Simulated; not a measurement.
# The substitutional impurity Br_N in AlN (F-43m) at charge 0, part 2 of 2

One charge state (0) of a substitutional impurity in AlN (F-43m), run in a cell of 54 host atoms with 1 N taken out and 1 Br put in.

Plane-wave PAW DFT, r2SCAN; relaxation and single points of a defect supercell.

So far: The starting structure; Geometry, r2SCAN.

### 3. Single point

Level of this step: plane-wave PAW DFT, r2SCAN; single point of a neutral defect supercell on the structure relaxed with r2SCAN; PAW set soft_1.

Defect states can disperse in a cell of this size, so the energy is taken again at a 2×2×2 shifted mesh, on the relaxed structure. This run also reports how far each state near the gap is spread.

The sampling is now a 2×2×2 shifted mesh.

Contents of q0.point/input.yaml:

```yaml
crystal:
  checkpoint: "../q0.relax.run"
  host: checkpoint
basis:
  ecutwfc: 500
  xc_grid: 2
hamiltonian:
  xc: r2scan
  pseudopotentials: { kind: paw, paw: { folder: soft_1 } }
kpoints:
  mp_grid: { grid: [2, 2, 2], shift: [0.5, 0.5, 0.5] }
scf:
  occupations: { method: fermi_dirac, width: 0.01 }
  max_iter: 60
output:
  forces: true
  eigenvalues: true
  charged_corrections:
    epsilon: 4.64
    static_epsilon: 8.51
    defect_position: [0.416667, 0.416667, 0.416667]
  eigenstates: { localisation: true }
  populations: true
  band_densities: [{ bands: [v1, v1] }, { bands: [c1, c1] }]
  write_density: true
  write_potential: true
  volumetric_format: npy
  elf: true
checkpoint:
  read: "../q0.relax.run"
  write: "../q0.point.run"
  compress: false
  write_wavefunctions: false
  write_every: 100000
```

Command:

```console
dft run input.yaml --threads 4 --pin off --max-ram 7536MiB --backend cpu --events-out ev --progress --plain --runs-dir out
```

Numbers of over 12 decimals in the logs are rounded to 6 here.

What it wrote:

```text
[...]
crystal.checkpoint: the structure is that of <dir>, a `relax` run, at its step 13: its result, under r2scan at a charge of 0 e; 54 atoms read, 0 with a starting moment; crystal.structure_sha256 for this input is
[...]
Crystal: 54 atoms, lattice volume = 563.102 Å³
Basis set: ecut = 500 eV, 14331 PW (Γ), exchange–correlation on 144×144×144 points (8 copies of the dense FFT grid, shifted against one another)
Bands: 163, of which v1, the nominal top of the filled ones, is band 109 counted from 1 (108 counted from 0)
Symmetry: 1 space group operations
[...]
k-points: 4 of 8 (time reversal used)
[...]
SCF iter   7: F=-27467.473811 eV  HF=-27467.473811 eV  |F-HF|=1.09e-8  |Δ(HF+E_count)|=   2.19e-8  Δρ=3.73e-6  dr2=6.35e-8  dr2_τ=4.58e-9  ethr=4.59e-11  ⟨swp⟩=17.8  Hψ=5749  notcnv=0
SCF 1 converged in 7 iterations: F = -27467.473811 eV  dr2 = 6.35e-8
[...]
SCF converged after 7 iterations
Free energy (F): -27467.473811 eV
[...]
Internal energy: -27467.473811 eV  (E = F + TS)
E sigma→0 (E₀):  -27467.473811 eV
Fermi energy:    10.877658 eV
[...]
--- Forces (eV/Å), atoms counted from 1 ---
  atom   1  Al    -0.01112972     0.02769756    -0.01028296
  atom   2  N     -0.13230600     0.15498353    -0.13219841
  [... 13 atoms left out ...]
  atom  16  N     -0.06812723    -0.08578577     0.14775601
  [... 9 atoms left out ...]
  atom  26  N     -0.04312584    -0.05007720     0.02161571
  atom  27  Al     0.01935575     0.05983967     0.02312545
  atom  28  Br     0.02335075    -0.03550874     0.02435744
  atom  29  Al     0.10035096     0.05447382     0.00646755
  [... 2 atoms left out ...]
  atom  32  N      0.14564750    -0.08639615    -0.06791148
  atom  33  Al    -0.27446726     0.30649794    -0.27505626
  atom  34  N      0.04121112    -0.22879187     0.04288812
  [... 9 atoms left out ...]
  atom  44  N      0.02460360    -0.09251861     0.00249107
  atom  45  Al     0.00439705     0.05620525     0.09699322
  [... 9 atoms left out ...]
  max |Σ_I F_I| component: 1.29e-2 eV/Å
--- Band table (eV) ---
[...]
[... further k-points left out ...]
--- Löwdin populations: 54 sites ---
  site symbol       q [e]
     0     Al      1.8883
     1      N      6.0489
  [... 13 atoms left out ...]
    15      N      6.0722
  [... 9 atoms left out ...]
    25      N      6.0611
    26     Al      1.9650
    27     Br      6.7298
    28     Al      1.9656
  [... 2 atoms left out ...]
    31      N      6.0722
    32     Al      2.2063
    33      N      6.0716
  [... 9 atoms left out ...]
    43      N      6.0612
    44     Al      1.9656
  [... 9 atoms left out ...]
  spilling = 0.008809 (of n_electrons = 218.000000)
--- Band densities, each state counted as filled ---
  window                                       electrons  max residual (eV)  cut levels
  bands: [v1, v1]                               2.000000             1.2e-9           0
  bands: [c1, c1]                               2.000000             6.5e-5           0
```

Wall time 47 s (4 threads of Arm Neoverse V1, shared host); peak memory 2.5 GiB.

In the SCF lines HF is the Harris–Foulkes energy and dr2 the Hartree energy of the density residual, in eV; the loop may stop once dr2 is under the threshold and the program's other checks hold. Hψ counts applications of the Hamiltonian.

Under r2SCAN at a 2×2×2 shifted mesh the largest force component on this structure is 0.31 eV/Å, so it isn't at rest in these settings.

States next to the filling edge at the first k-point, on the run's own zero (eigenstates.tsv). The participation number counts the atoms that a state is spread over, of 54; bands count from 0.

| spin | band | energy (eV) | occupation | participation | largest share on | share |
| --- | --- | --- | --- | --- | --- | --- |
| both | 103 | 6.688 | 2.00 | 18.8 | N2 | 0.16 |
| both | 104 | 6.776 | 2.00 | 29.5 | N34 | 0.07 |
| both | 105 | 6.782 | 2.00 | 27.1 | N16 | 0.06 |
| both | 106 | 6.966 | 2.00 | 19.1 | N16 | 0.10 |
| both | 107 | 7.021 | 2.00 | 16.2 | N24 | 0.13 |
| both | 108 | 10.268 | 2.00 | 11.9 | Al33 | 0.19 |
| both | 109 | 11.739 | 0.00 | 35.2 | Al27 | 0.07 |
| both | 110 | 11.927 | 0.00 | 39.4 | Al29 | 0.06 |
| both | 111 | 12.110 | 0.00 | 40.9 | Al27 | 0.07 |
| both | 112 | 12.476 | 0.00 | 46.5 | Al47 | 0.04 |
| both | 113 | 12.711 | 0.00 | 44.0 | Al27 | 0.05 |

Under r2SCAN at the first k-point of a 2×2×2 shifted mesh, the highest filled state is spread over 12 of 54 atoms, and the lowest empty one, 1.47 eV above it, is spread over 35 of 54 atoms.

Löwdin populations of the atoms near the centre, and their excess over far atoms of the same element, which can also hold differences between inequivalent host sites (the log counts sites from 0):

```
atom  distance from the centre (Å)  electrons  excess
Br28                          0.04      6.730       -
Al45                          2.31      1.966   0.041
Al29                          2.31      1.966   0.041
Al27                          2.33      1.965   0.040
Al33                          2.48      2.206   0.282
 N34                          3.09      6.072   0.022
 N32                          3.09      6.072   0.022
 N16                          3.09      6.072   0.022
```

Smooth density of the highest filled band in the ac plane at fractional y = 0.417, through the centre, with atoms of N and Br within 0.45 Å of it.

Ten steps, logarithmic in the rise over the least value, from '_' (0.06 × 1e-3 Å⁻³) to '@' (5.39 × 1e-3 Å⁻³), each cell a mean:
```
====--....--======--::--------==**++==::----::--====
======----==++++==--::........--==++==::____..::--==
==++++++++++++++++==::__..::::::--==--::..::::::::--
++**++++++++++++++****==__..::::--==++==--::::::..::
##%%**====++++==--++%%%%++....::--++####**==::..__--
##@@%%**========--++##@@%%==__..--++##%%%%**--::__::
++%%@@@@##++++++++**%%@@%%**------==**%%%%**==------
==++######**********######++==++++====++**++====++++
++==--==++++********++++==::--++**++==----------++**
++==::__..--==++++++==--..__::==++++==::::::::--==++
====::..__..::--==----::..__..::--====::__::::::::--
****==::__..::--======--::..____::==**++--__::::..--
##@@%%**--::..--==++==++==::....--**%%@@##==__....--
##@@@@@@**==--::====::--++==::--==**@@@@@@##--....--
++%%%%%%##**++==--====--====--==++**##%%####++--::--
==++**++++******==--==++++==--++******++--++++======
==++++====++******==----====--++******==--==++++====
======++++++++******==::::::--==******++==++++++++==
++==--==++++++++****++--....::--++****++==++++++====
++**==::==++++====**##++::____..==**##++--++++++--::
**%%##==..==++++==**%%%%++..____--**%%##--==++++--..
++%%@@%%==--==++++**%%@@%%==::::::**@@@@##++++++==::
++##%%%%**======++**%%@@@@**--======##@@@@##++++====
==++++**++++========**####**==++++++==**%%##++======
```
Columns run along a (9.3 Å), rows up along c (9.3 Å). Atoms in or near the plane, at fractional coordinates: N at (0.08, 0.08), N at (0.08, 0.42), N at (0.08, 0.75), N at (0.42, 0.08), Br at (0.41, 0.41), N at (0.42, 0.75), N at (0.75, 0.08), N at (0.75, 0.42), N at (0.75, 0.75).

Smooth density of the lowest empty band in the ac plane at fractional y = 0.417, through the centre, with atoms of N and Br within 0.45 Å of it.

Ten steps, logarithmic in the rise over the least value, from '0' (0.05 × 1e-2 Å⁻³) to '9' (2.18 × 1e-2 Å⁻³), each cell a mean:
```
76533566654324677665324567
65445666654202466554312456
54346665444201344322222245
55325664255300122101222223
57853553378631110355532222
57885232489864330257741234
66676322368665554136640355
66445444345435676522431456
76422445432224677652013567
76532344442234567764113467
66533334443234556665212356
55432323444334444555300134
56532221133333332256520002
68864222231133222368863223
68996334454234332469975445
55775344554234444346764456
63122345544213445432223566
65445654443212445432455666
65456764333223334431466666
66546764255223333455256654
68864554478522332368624542
79995443389743444458961344
79987554369765666567774456
77766666556655677665555567
```
Columns run along a (9.3 Å), rows up along c (9.3 Å). Atoms in or near the plane, at fractional coordinates: N at (0.08, 0.08), N at (0.08, 0.42), N at (0.08, 0.75), N at (0.42, 0.08), Br at (0.41, 0.41), N at (0.42, 0.75), N at (0.75, 0.08), N at (0.75, 0.42), N at (0.75, 0.75).

Electrostatic potential energy in the ac plane at fractional y = 0.417, through the centre, with atoms of N and Br within 0.45 Å of it. With pseudopotentials it is smooth inside the atoms' cores, unlike the true potential.

Ten even steps from '0' (-44 eV) to '9' (11 eV), each cell a mean:
```
67999976668999876678999766
67899987667999986678999976
78999998878999998888999998
87899999977999999878999999
52379999842489999733699999
61038888840048999720169999
84126877873137877862148878
78667876788668866787568766
67999987789999876678999866
67899998889999987678999976
78999999888999998888999998
87899998644689999878999999
63479998500158999733699999
61038998600016999830169999
74126998740004889862048777
77657887874114788787568766
67999877788767887778999866
67899987789999998777899976
78999998889999999888899998
87899999888999999988999999
63479999843589999743699999
61038999840059999820169999
84116877872037877861048777
78657876677558866787568766
```
Columns run along a (9.3 Å; values clipped at the 3rd and 97th percentile), rows up along c (9.3 Å). Atoms in or near the plane, at fractional coordinates: N at (0.08, 0.08), N at (0.08, 0.42), N at (0.08, 0.75), N at (0.42, 0.08), Br at (0.41, 0.41), N at (0.42, 0.75), N at (0.75, 0.08), N at (0.75, 0.42), N at (0.75, 0.75).

From the caveats of place-levels on the r2SCAN run of this state at a 2×2×2 shifted mesh, each cut to its opening words:

- charge 0: the far atoms show a dipole or second moment of the defect's charge, for which the correction takes or leaves out 0.348 eV: further moments aren't read, and [...]

### 4. Summary of results

* charge: 0
* total moment: none, the run has no spin polarisation
* energy gained in the first finished relaxation of this state as set up: 11.77 eV, from the randomly displaced start
* largest displacement from the ideal sites: 0.60 Å
* neighbours of Br28: Al 2.33, Al 2.33, Al 2.33, Al 2.45, N 3.06, N 3.06, N 3.06, N 3.10, N 3.10, N 3.11, N 3.11, N 3.12, N 3.12 Å
* move of Br28 off its site: 0.04 Å
* highest filled state at the first k-point: spread over 12 of 54 atoms
* lowest empty state at the first k-point: 1.47 eV above it, spread over 35 of 54 atoms

What this shows: At charge 0 the cell relaxes by 11.77 eV from its start (a figure that depends in part on that start) in its first finished relaxation; after the last one (r2SCAN) atoms stand up to 0.60 Å from the ideal sites; at the first k-point the highest filled state is spread over 12 of 54 atoms and the lowest empty one lies 1.47 eV above it. place-levels (r2SCAN) holds charge 0 at 0 μB, and puts (+1/0) at 3.77 eV and (0/−1) at 4.13 eV above the valence top, with a gap of 3.92 eV. The energy fell by 11.771 eV from the randomly displaced start; against the sites as typed, Al33 ends farthest off, by 0.60 Å, once the mean shift is taken out. What this leaves open: r2SCAN makes the gap too small and tends to spread out bound carriers; force components of up to 0.31 eV/Å remain in a run at the final settings.

[Logs are printed without paths, hosts, clocks, repeated set-up lines and the standing remarks that a program may print on its own settings, such as how far it seeks lower states.]

[Hosts, paths, dates, database ids (printed as entryN), source tags and the programs' standing remarks are cut or masked in the printed files.]

[A defect's name tells the site on which it was built; relaxed atoms can leave that site.]

[For some hosts the program warned that the k-mesh of the response run may be too coarse for force constants and the static dielectric constant; such warnings are not shown here.]
